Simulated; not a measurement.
# The substitutional impurity Sb_O in CaO (Fm-3m) at charge −1

How does the lattice of CaO (Fm-3m) respond to Sb_O at charge −1, and which states lie at the filling edge? The model is a cell of 54 host atoms with 1 O taken out and 1 Sb put in.

Main program and level: unnamed code; plane-wave PAW DFT, r2SCAN; relaxation and single points of a defect supercell at fixed charge in a uniform background.

### Step 1. The structure

The cell holds 54 atoms: 27 Ca, 26 O and 1 Sb. Cell: a = 10.173 Å, b = 10.173 Å, c = 10.173 Å, α = 60.0°, β = 60.0°, γ = 60.0°. It derives from CaO (space group Fm-3m). Nearest the centre at fractional (0.500, 0.500, 0.500): Sb28 at 0.00 Å, Ca51 at 2.40 Å, Ca47 at 2.40 Å, Ca35 at 2.40 Å, Ca45 at 2.40 Å, Ca29 at 2.40 Å, Ca33 at 2.40 Å, O22 at 3.39 Å. The cell carries charge −1.

Known beforehand: the electronic dielectric constant, 3.85, and the static one, 16.67, computed on the host (DFPT, PBEsol, on the r2SCAN cell), and a cell off the functional's own equilibrium shifts the ionic part.

The cell's shortest repeat is 10.2 Å.

### Step 2. Geometry, r2SCAN

Random displacements of about 0.05 Å break the site symmetry at the start, so that the relaxation can reach a distorted minimum if there is one. Forces are taken at one point at (¼, ¼, ¼). The cell holds 1 electron more than the neutral one, with a uniform background that keeps it neutral on the whole.

Contents of qm1.relax/input.yaml:

```yaml
crystal:
  lattice:
    - [0.0, 7.19307716, 7.19307716]
    - [7.19307716, 0.0, 7.19307716]
    - [7.19307716, 7.19307716, 0.0]
  atoms:
    - { symbol: Ca, position: [0.0, 0.0, 0.0] }
    - { symbol: O, position: [0.16666667, 0.16666667, 0.16666667] }
    - { symbol: Ca, position: [0.0, 0.0, 0.33333333] }
    - { symbol: O, position: [0.16666667, 0.16666667, 0.5] }
    - { symbol: Ca, position: [0.0, 0.0, 0.66666667] }
    - { symbol: O, position: [0.16666667, 0.16666667, 0.83333333] }
    - { symbol: Ca, position: [0.0, 0.33333333, 0.0] }
    - { symbol: O, position: [0.16666667, 0.5, 0.16666667] }
    - { symbol: Ca, position: [0.0, 0.33333333, 0.33333333] }
    - { symbol: O, position: [0.16666667, 0.5, 0.5] }
    - { symbol: Ca, position: [0.0, 0.33333333, 0.66666667] }
    - { symbol: O, position: [0.16666667, 0.5, 0.83333333] }
    - { symbol: Ca, position: [0.0, 0.66666667, 0.0] }
    - { symbol: O, position: [0.16666667, 0.83333333, 0.16666667] }
    - { symbol: Ca, position: [0.0, 0.66666667, 0.33333333] }
    - { symbol: O, position: [0.16666667, 0.83333333, 0.5] }
    - { symbol: Ca, position: [0.0, 0.66666667, 0.66666667] }
    - { symbol: O, position: [0.16666667, 0.83333333, 0.83333333] }
    - { symbol: Ca, position: [0.33333333, 0.0, 0.0] }
    - { symbol: O, position: [0.5, 0.16666667, 0.16666667] }
    - { symbol: Ca, position: [0.33333333, 0.0, 0.33333333] }
    - { symbol: O, position: [0.5, 0.16666667, 0.5] }
    - { symbol: Ca, position: [0.33333333, 0.0, 0.66666667] }
    - { symbol: O, position: [0.5, 0.16666667, 0.83333333] }
    - { symbol: Ca, position: [0.33333333, 0.33333333, 0.0] }
    - { symbol: O, position: [0.5, 0.5, 0.16666667] }
    - { symbol: Ca, position: [0.33333333, 0.33333333, 0.33333333] }
    - { symbol: Sb, position: [0.5, 0.5, 0.5] }
    - { symbol: Ca, position: [0.33333333, 0.33333333, 0.66666667] }
    - { symbol: O, position: [0.5, 0.5, 0.83333333] }
    - { symbol: Ca, position: [0.33333333, 0.66666667, 0.0] }
    - { symbol: O, position: [0.5, 0.83333333, 0.16666667] }
    - { symbol: Ca, position: [0.33333333, 0.66666667, 0.33333333] }
    - { symbol: O, position: [0.5, 0.83333333, 0.5] }
    - { symbol: Ca, position: [0.33333333, 0.66666667, 0.66666667] }
    - { symbol: O, position: [0.5, 0.83333333, 0.83333333] }
    - { symbol: Ca, position: [0.66666667, 0.0, 0.0] }
    - { symbol: O, position: [0.83333333, 0.16666667, 0.16666667] }
    - { symbol: Ca, position: [0.66666667, 0.0, 0.33333333] }
    - { symbol: O, position: [0.83333333, 0.16666667, 0.5] }
    - { symbol: Ca, position: [0.66666667, 0.0, 0.66666667] }
    - { symbol: O, position: [0.83333333, 0.16666667, 0.83333333] }
    - { symbol: Ca, position: [0.66666667, 0.33333333, 0.0] }
    - { symbol: O, position: [0.83333333, 0.5, 0.16666667] }
    - { symbol: Ca, position: [0.66666667, 0.33333333, 0.33333333] }
    - { symbol: O, position: [0.83333333, 0.5, 0.5] }
    - { symbol: Ca, position: [0.66666667, 0.33333333, 0.66666667] }
    - { symbol: O, position: [0.83333333, 0.5, 0.83333333] }
    - { symbol: Ca, position: [0.66666667, 0.66666667, 0.0] }
    - { symbol: O, position: [0.83333333, 0.83333333, 0.16666667] }
    - { symbol: Ca, position: [0.66666667, 0.66666667, 0.33333333] }
    - { symbol: O, position: [0.83333333, 0.83333333, 0.5] }
    - { symbol: Ca, position: [0.66666667, 0.66666667, 0.66666667] }
    - { symbol: O, position: [0.83333333, 0.83333333, 0.83333333] }
  host:
    repeats: [3, 3, 3]
    atoms:
      - { symbol: Ca, position: [0.0, 0.0, 0.0] }
      - { symbol: O, position: [0.5, 0.5, 0.5] }
total_charge: -1
basis:
  ecutwfc: 500
  xc_grid: 2
hamiltonian:
  xc: r2scan
  pseudopotentials: { kind: paw, paw: { folder: soft_1 } }
kpoints:
  mp_grid: { grid: [1, 1, 1], shift: [0.25, 0.25, 0.25] }
scf:
  occupations: { method: fixed }
  max_iter: 60
output:
  forces: true
  charged_corrections:
    epsilon: 3.85
    static_epsilon: 16.67
    defect_position: [0.5, 0.5, 0.5]
relax:
  f_tol: 0.02
  max_steps: 80
  random_displacement: { amplitude: 0.05, seed: 3750 }
checkpoint:
  write: "../qm1.relax.run"
  compress: false
  write_wavefunctions: true
  write_every: 100000
```

Started as:

```
dft run input.yaml --threads 4 --pin off --max-ram 15073MiB --backend cpu --events-out ev --progress --plain --runs-dir out
```

Numbers of over 12 decimals in the logs are rounded to 6 here.

Log:

```text
[... repeated set-up lines and file paths are left out, and long positions are rounded to six places ...]
Engine: dft, aarch64-unknown-linux-gnu
Pseudopotentials: kind: paw
Pseudopotential: Ca, paw, valence charge 10, recommended cutoff 500 eV (meta_gga), soft_1/Ca.paw
Pseudopotential: O, paw, valence charge 6, recommended cutoff 500 eV (meta_gga), soft_1/O.paw
Pseudopotential: Sb, paw, valence charge 15, recommended cutoff 500 eV (meta_gga), soft_1/Sb.paw
Functional definition: r2SCAN
  parameter k0 = 0.174
  parameter k1 = 0.065
  parameter a1 = 4.9479
  exchange = r2scan_x(k0 = k0, k1 = k1, a1 = a1)
  correlation = r2scan_c
Crystal: 54 atoms, lattice volume = 744.345 Å³
Basis set: ecut = 500 eV, 18883 PW (Γ), exchange–correlation on 150×150×150 points (8 copies of the dense FFT grid, shifted against one another)
Bands: 275, of which v1, the nominal top of the filled ones, is band 221 counted from 1 (220 counted from 0)
Symmetry: 1 space group operations
k-points: 1
Non-local potential: Ca, projectors of the file, l = 0: 3, l = 1: 2, l = 2: 2
Non-local potential: O, projectors of the file, l = 0: 2, l = 1: 2, l = 2: 1
Non-local potential: Sb, projectors of the file, l = 0: 2, l = 1: 2, l = 2: 2, l = 3: 1
PAW form: soft (Blöchl's): semilocal exchange-correlation on the pseudo side does not see the compensation charge
PAW frozen core: Ca, regenerated for the run's functional (the file was generated under x = pbe(κ = 0.804, μ = 0.219515), c = pbe(β = 0.066725))
PAW frozen core: O, regenerated for the run's functional (the file was generated under x = pbe(κ = 0.804, μ = 0.219515), c = pbe(β = 0.066725))
PAW frozen core: Sb, regenerated for the run's functional (the file was generated under x = pbe(κ = 0.804, μ = 0.219515), c = pbe(β = 0.066725))
PAW one-centre angular grid: Ca, 302 points (default); XC on 160 Gauss nodes
PAW one-centre angular grid: O, 302 points (default); XC on 160 Gauss nodes
PAW one-centre angular grid: Sb, 590 points (default); XC on 160 Gauss nodes
Initial density: superposition of atomic densities (chi_scale 0.1, normalization cell, long waves kept (reshape's long-wave potential 0.37 eV rms))
Initial wavefunctions: pseudopotential atomic-orbital guess
Functional: x = r2scan, c = r2scan; τ floored in thin density (d = 2e-4 eV/Å³)
SCF iter   1: F=—  HF=-70557.222661 eV  |F-HF|=—  |Δ(HF+E_count)|=         —  Δρ=9.91e-2  dr2=8.92e1  dr2_τ=1.69e0  ethr=3.10e-3  ⟨swp⟩=7.0  Hψ=1294  notcnv=0  defer=51
preconditioner: auto → Resta (q_TF=auto, 2.501 Å⁻¹)  ε∞=3.2  [insulator: Δε(μ)=1.561 eV  Ē_g=18.016 eV  n_scr=180 (ndim 8)  ℏωp=26.5 eV  f_vac=0.000  ε∞_Penn≈3.2]
SCF iter   2: F=—  HF=-70545.696799 eV  |F-HF|=—  |Δ(HF+E_count)|=    1.15e1  Δρ=4.28e-2  dr2=1.55e1  dr2_τ=2.55e0  ethr=3.10e-3  ⟨swp⟩=6.0  Hψ=575  notcnv=0  defer=51
SCF iter   3: F=—  HF=-70544.520635 eV  |F-HF|=—  |Δ(HF+E_count)|=    1.18e0  Δρ=1.85e-2  dr2=3.22e0  dr2_τ=1.84e-1  ethr=3.10e-3  ⟨swp⟩=4.0  Hψ=391  notcnv=0  defer=51
SCF iter   4: F=—  HF=-70545.346402 eV  |F-HF|=—  |Δ(HF+E_count)|=   8.26e-1  Δρ=5.52e-3  dr2=2.58e-1  dr2_τ=1.68e-2  ethr=7.28e-4  ⟨swp⟩=5.0  Hψ=615  notcnv=0  defer=51
SCF iter   5: F=—  HF=-70545.397116 eV  |F-HF|=—  |Δ(HF+E_count)|=   5.07e-2  Δρ=1.77e-3  dr2=1.90e-2  dr2_τ=2.21e-3  ethr=5.84e-5  ⟨swp⟩=5.0  Hψ=425  notcnv=0  defer=52
SCF iter   6: F=—  HF=-70545.397866 eV  |F-HF|=—  |Δ(HF+E_count)|=   7.50e-4  Δρ=8.37e-4  dr2=3.99e-3  dr2_τ=5.65e-4  ethr=4.30e-6  ⟨swp⟩=2.0  Hψ=337  notcnv=0  defer=52
SCF iter   7: F=—  HF=-70545.399228 eV  |F-HF|=—  |Δ(HF+E_count)|=   1.36e-3  Δρ=1.63e-4  dr2=1.32e-4  dr2_τ=1.92e-5  ethr=9.04e-7  ⟨swp⟩=2.0  Hψ=385  notcnv=0  defer=52
SCF iter   8: F=-70545.399322 eV  HF=-70545.399323 eV  |F-HF|=5.60e-7  |Δ(HF+E_count)|=   9.53e-5  Δρ=3.97e-5  dr2=8.86e-6  dr2_τ=1.02e-6  ethr=2.26e-9  ⟨swp⟩=4.0  Hψ=1043  notcnv=0
SCF 1 converged in 8 iterations: F = -70545.399322 eV  dr2 = 8.86e-6
  greatest PAW one-centre occupation: 0.995 electrons in one spin orbital (limit 2), on the Sb atom at site 27 (counted from 0), in its partial waves of l = 2
relax step   1: F+E_penalty+E_count = -70545.39932238 eV  Δ(F+E_penalty+E_count) = +0.000e0 eV  max|allowed force component| = 7.616e0 eV/Å  Δτ_max = 0.0000 Å  (8 SCF iters, dr2 threshold 1.00e-5 eV, accepted)
[... the SCF cycles and remarks between the steps are left out from here to the last step ...]
relax step   2: F+E_penalty+E_count = -70550.53619352 eV  Δ(F+E_penalty+E_count) = -5.137e0 eV  max|allowed force component| = 1.642e0 eV/Å  Δτ_max = 0.1949 Å  (6 SCF iters, dr2 threshold 1.00e-4 eV, accepted)
relax step   3: F+E_penalty+E_count = -70551.61799051 eV  Δ(F+E_penalty+E_count) = -1.082e0 eV  max|allowed force component| = 5.589e-1 eV/Å  Δτ_max = 0.1596 Å  (6 SCF iters, dr2 threshold 1.00e-4 eV, accepted)
relax step   4: F+E_penalty+E_count = -70551.80430376 eV  Δ(F+E_penalty+E_count) = -1.863e-1 eV  max|allowed force component| = 1.484e-1 eV/Å  Δτ_max = 0.0655 Å  (6 SCF iters, dr2 threshold 1.95e-5 eV, accepted)
relax step   5: F+E_penalty+E_count = -70551.80704312 eV  Δ(F+E_penalty+E_count) = -2.739e-3 eV  max|allowed force component| = 3.494e-2 eV/Å  Δτ_max = 0.0176 Å  (6 SCF iters, dr2 threshold 1.55e-6 eV, accepted)
SCF iter   1: F=—  HF=-70551.799416 eV  |F-HF|=—  |Δ(HF+E_count)|=         —  Δρ=4.80e-4  dr2=1.77e-3  dr2_τ=1.82e-2  ethr=3.33e-6  ⟨swp⟩=5.0  Hψ=606  notcnv=0  defer=52
SCF iter   2: F=—  HF=-70551.806759 eV  |F-HF|=—  |Δ(HF+E_count)|=   7.34e-3  Δρ=2.29e-4  dr2=3.72e-4  dr2_τ=4.25e-5  ethr=4.00e-7  ⟨swp⟩=2.0  Hψ=518  notcnv=0  defer=52
SCF iter   3: F=—  HF=-70551.806657 eV  |F-HF|=—  |Δ(HF+E_count)|=   1.02e-4  Δρ=1.22e-4  dr2=8.65e-5  dr2_τ=1.49e-5  ethr=8.42e-8  ⟨swp⟩=2.0  Hψ=416  notcnv=0  defer=51
SCF iter   4: F=—  HF=-70551.808110 eV  |F-HF|=—  |Δ(HF+E_count)|=   1.45e-3  Δρ=3.34e-5  dr2=4.40e-6  dr2_τ=1.02e-6  ethr=1.96e-8  ⟨swp⟩=2.0  Hψ=327  notcnv=0  defer=48
SCF iter   5: F=—  HF=-70551.808113 eV  |F-HF|=—  |Δ(HF+E_count)|=   2.77e-6  Δρ=9.41e-6  dr2=3.66e-7  dr2_τ=1.10e-7  ethr=9.95e-10  ⟨swp⟩=2.0  Hψ=446  notcnv=0  defer=48
SCF iter   6: F=-70551.808113 eV  HF=-70551.808113 eV  |F-HF|=1.63e-8  |Δ(HF+E_count)|=   2.73e-7  Δρ=2.77e-6  dr2=3.07e-8  dr2_τ=3.27e-9  ethr=2.26e-11  ⟨swp⟩=4.0  Hψ=877  notcnv=0
SCF 6 converged in 6 iterations: F = -70551.808113 eV  dr2 = 3.07e-8
relax step   6: F+E_penalty+E_count = -70551.80811291 eV  Δ(F+E_penalty+E_count) = -1.070e-3 eV  max|allowed force component| = 1.058e-2 eV/Å  Δτ_max = 0.0095 Å  (6 SCF iters, accepted)
NSCF: frozen V_eff on 1 k-points
the band table was solved once a step of the walk had ended and its energy, with any forces and stress, was formed, with the checks that follow a solve (1256 applications of the Hamiltonian). They found nothing against the state; [...]
iter 1 solved again at ethr=6.94e-12 eV; its pass at ethr=3.10e-3 eV (dr2=3.07e-8 eV) is discarded
SCF iter   1: F=—  HF=-70551.808113 eV  |F-HF|=—  |Δ(HF+E_count)|=         —  Δρ=2.77e-6  dr2=3.06e-8  dr2_τ=3.27e-9  ethr=6.94e-12  ⟨swp⟩=1.0  Hψ=766  notcnv=0
SCF iter   2: F=-70551.808113 eV  HF=-70551.808113 eV  |F-HF|=6.81e-9  |Δ(HF+E_count)|=   1.62e-8  Δρ=1.52e-6  dr2=9.25e-9  dr2_τ=1.50e-9  ethr=6.93e-12  ⟨swp⟩=3.0  Hψ=582  notcnv=0
SCF 7 converged in 2 iterations: F = -70551.808113 eV  dr2 = 9.25e-9
NSCF: frozen V_eff on 1 k-points
the band table was solved once a step of the walk had ended and its energy, with any forces and stress, was formed, with the checks that follow a solve (887 applications of the Hamiltonian). They found nothing against the state; [...]
SCF converged after 2 iterations
Free energy (F): -70551.808113 eV
Harris-Foulkes:  -70551.808113 eV  (|F-HF|=6.81e-9)
Internal energy: -70551.808113 eV  (E = F + TS)
E sigma→0 (E₀):  -70551.808113 eV
Fermi energy:    10.079823 eV
--- Per-component energies (eV) ---
  E_band       = -3020.185240
  E_kinetic    = 11572.048321
  E_local      = -24873.654319  (includes V_loc(G=0)·N_el)
  E_nonlocal   = 4164.722656
  E_hartree    = 8395.728374
  E_xc         = -5443.681916
  E_vxc        = -7715.058580  (∫ρ·V_xc dr)
  E_paw        = -32378.377608  (= ΣΔE_a)
  E_vpaw       = -3431.322609  (= ΣTr[D̂ρ^β])
  E_aug_tail   = 0.007025  (compensation charges beyond the density's cutoff)
  E_vtau       = 471.615350  (kinetic-family band-sum trace: ∫τ·v_τ [+ j·A + Jᵃ·Aᵃ] dr)
  E_ewald      = -31982.318263
  E_core_change = -6.282382  (= ΣΔE_core)
  E_smearing   = -0.000000  (= −TS)
  E_closure    = 0.000000  (closes the sum)
  E_deformation_potential = -19.795888  (in the stress; not in F)
  Σ components = -70551.808113   (vs F -70551.808113, Δ=0.00e0)
--- Forces (eV/Å), atoms counted from 1 ---
  atom   1  Ca    -0.00044362     0.00015701     0.00092912
  atom   2  O     -0.00086621     0.00047712     0.00105012
  [... 9 atoms left out ...]
  atom  12  O      0.00322270     0.00001066    -0.00473371
  [... 15 atoms left out ...]
  atom  28  Sb     0.00387557     0.00163692     0.00130553
  atom  29  Ca     0.00349459     0.00284014     0.00178805
  atom  30  O     -0.00047809     0.00031538     0.00402419
  [... 1 atom left out ...]
  atom  32  O     -0.00032739    -0.00523287     0.00520609
  atom  33  Ca     0.00313288     0.00452166     0.00228823
  [... 1 atom left out ...]
  atom  35  Ca    -0.00416489    -0.00394344    -0.00379533
  [... 9 atoms left out ...]
  atom  45  Ca     0.00004000     0.00472115     0.00340361
  [... 1 atom left out ...]
  atom  47  Ca    -0.00421080    -0.00483028    -0.00200752
  [... 3 atoms left out ...]
  atom  51  Ca    -0.00321372    -0.00218332    -0.00288928
  [... 3 atoms left out ...]
  max |Σ_I F_I| component: 3.02e-2 eV/Å
--- Charged-cell corrections in eV (Makov–Payne, q = -1.000 e, ε = 16.670) ---
  F (periodic)     = -70551.808113  (uncorrected; the corrections below are reported, never added to it)
  E_corr1          = +0.137647  (monopole, q²α_M/2εL)
  F Makov-Payne    = -70551.670466  (F + E_corr1; no measured alignment; for a localised charge, not one spread in a band: unchecked)
  no potential alignment in this run, which stands beside a crystal: run the host's input off dft write-host-input, and read the two finished runs by dft place-levels (neither reads a slab, a wire or a sheet, whose cell leaves a vacuum)
--- Band table (eV) ---
  k-point 0: bands = ["-31.2657", "-31.2473", "-31.2232", "-31.2197", [... 267 left out ...] "16.1248", "16.1612", "16.1613", "16.2247"]
--- Relaxed structure (6 steps of the walk, 6 accepted, 0 SCFs on fresh bases) ---
  F+E_penalty+E_count = -70551.80811291 eV   max|allowed force component| = 1.058e-2 eV/Å
  atoms:
    - { symbol: Ca, position: [0.000595, -0.000271, -0.000535] }
    - { symbol: O, position: [0.167079, 0.166142, 0.165838] }
    [... 9 atoms left out ...]
    - { symbol: O, position: [0.156979, 0.499738, 0.843093] }
    [... 15 atoms left out ...]
    - { symbol: Sb, position: [0.500587, 0.499726, 0.499455] }
    - { symbol: Ca, position: [0.315990, 0.315068, 0.684699] }
    - { symbol: O, position: [0.500488, 0.499617, 0.843152] }
    [... 1 atom left out ...]
    - { symbol: O, position: [0.500646, 0.843300, 0.155815] }
    - { symbol: Ca, position: [0.315990, 0.685038, 0.314776] }
    [... 1 atom left out ...]
    - { symbol: Ca, position: [0.315341, 0.684377, 0.684098] }
    [... 9 atoms left out ...]
    - { symbol: Ca, position: [0.685863, 0.315108, 0.314814] }
    [... 1 atom left out ...]
    - { symbol: Ca, position: [0.685236, 0.314433, 0.684110] }
    [... 3 atoms left out ...]
    - { symbol: Ca, position: [0.685244, 0.684359, 0.314183] }
    [... 3 atoms left out ...]
```

The job ended after 1.9 min (4 threads of Arm Neoverse V2, shared host; peak memory 1.9 GiB; 7.2 min of CPU time).

The steps of the relaxation:

```csv
step,energy less that of the first step (eV),largest force component (eV/Å)
1,0.0000,7.6161
2,-5.1369,1.6422
3,-6.2187,0.5589
4,-6.4050,0.1484
5,-6.4077,0.0349
6,-6.4088,0.0106
```

The atoms that moved most (Å, from the sites as typed, ahead of the random displacement, the mean shift of all atoms taken out):

```csv
atom,dx,dy,dz,length
Ca35,0.259,-0.004,-0.005,0.259
Ca33,0.005,-0.259,0.005,0.259
Ca29,0.004,0.005,-0.259,0.259
Ca47,-0.004,0.259,-0.005,0.259
Ca51,-0.004,-0.005,0.258,0.258
Ca45,-0.258,0.004,0.004,0.258
O12,0.074,0.000,-0.074,0.105
O16,0.074,-0.074,0.000,0.105
```

The largest force component ends at 0.0106 eV/Å, within the tolerance of 0.02 eV/Å. The energy fell by 6.41 eV, counted from the randomly displaced start.

Neighbours of Sb28 at the end:

```csv
atom,distance (Å)
Ca29,2.656
Ca45,2.656
Ca33,2.656
Ca51,2.656
Ca35,2.656
Ca47,2.656
O22,3.495
O26,3.495
O10,3.495
O30,3.495
O46,3.495
O34,3.495
O32,3.495
O44,3.495
O40,3.495
O16,3.495
```

[end of part 1 of 2]

[Logs are printed without paths, hosts, clocks, repeated set-up lines and the standing remarks that a program may print on its own settings, such as how far it seeks lower states.]

[Hosts, paths, dates, database ids (printed as entryN), source tags and the programs' standing remarks are cut or masked in the printed files.]

[A defect's name tells the site on which it was built; relaxed atoms can leave that site.]

[For some hosts the program warned that the k-mesh of the response run may be too coarse for force constants and the static dielectric constant; such warnings are not shown here.]
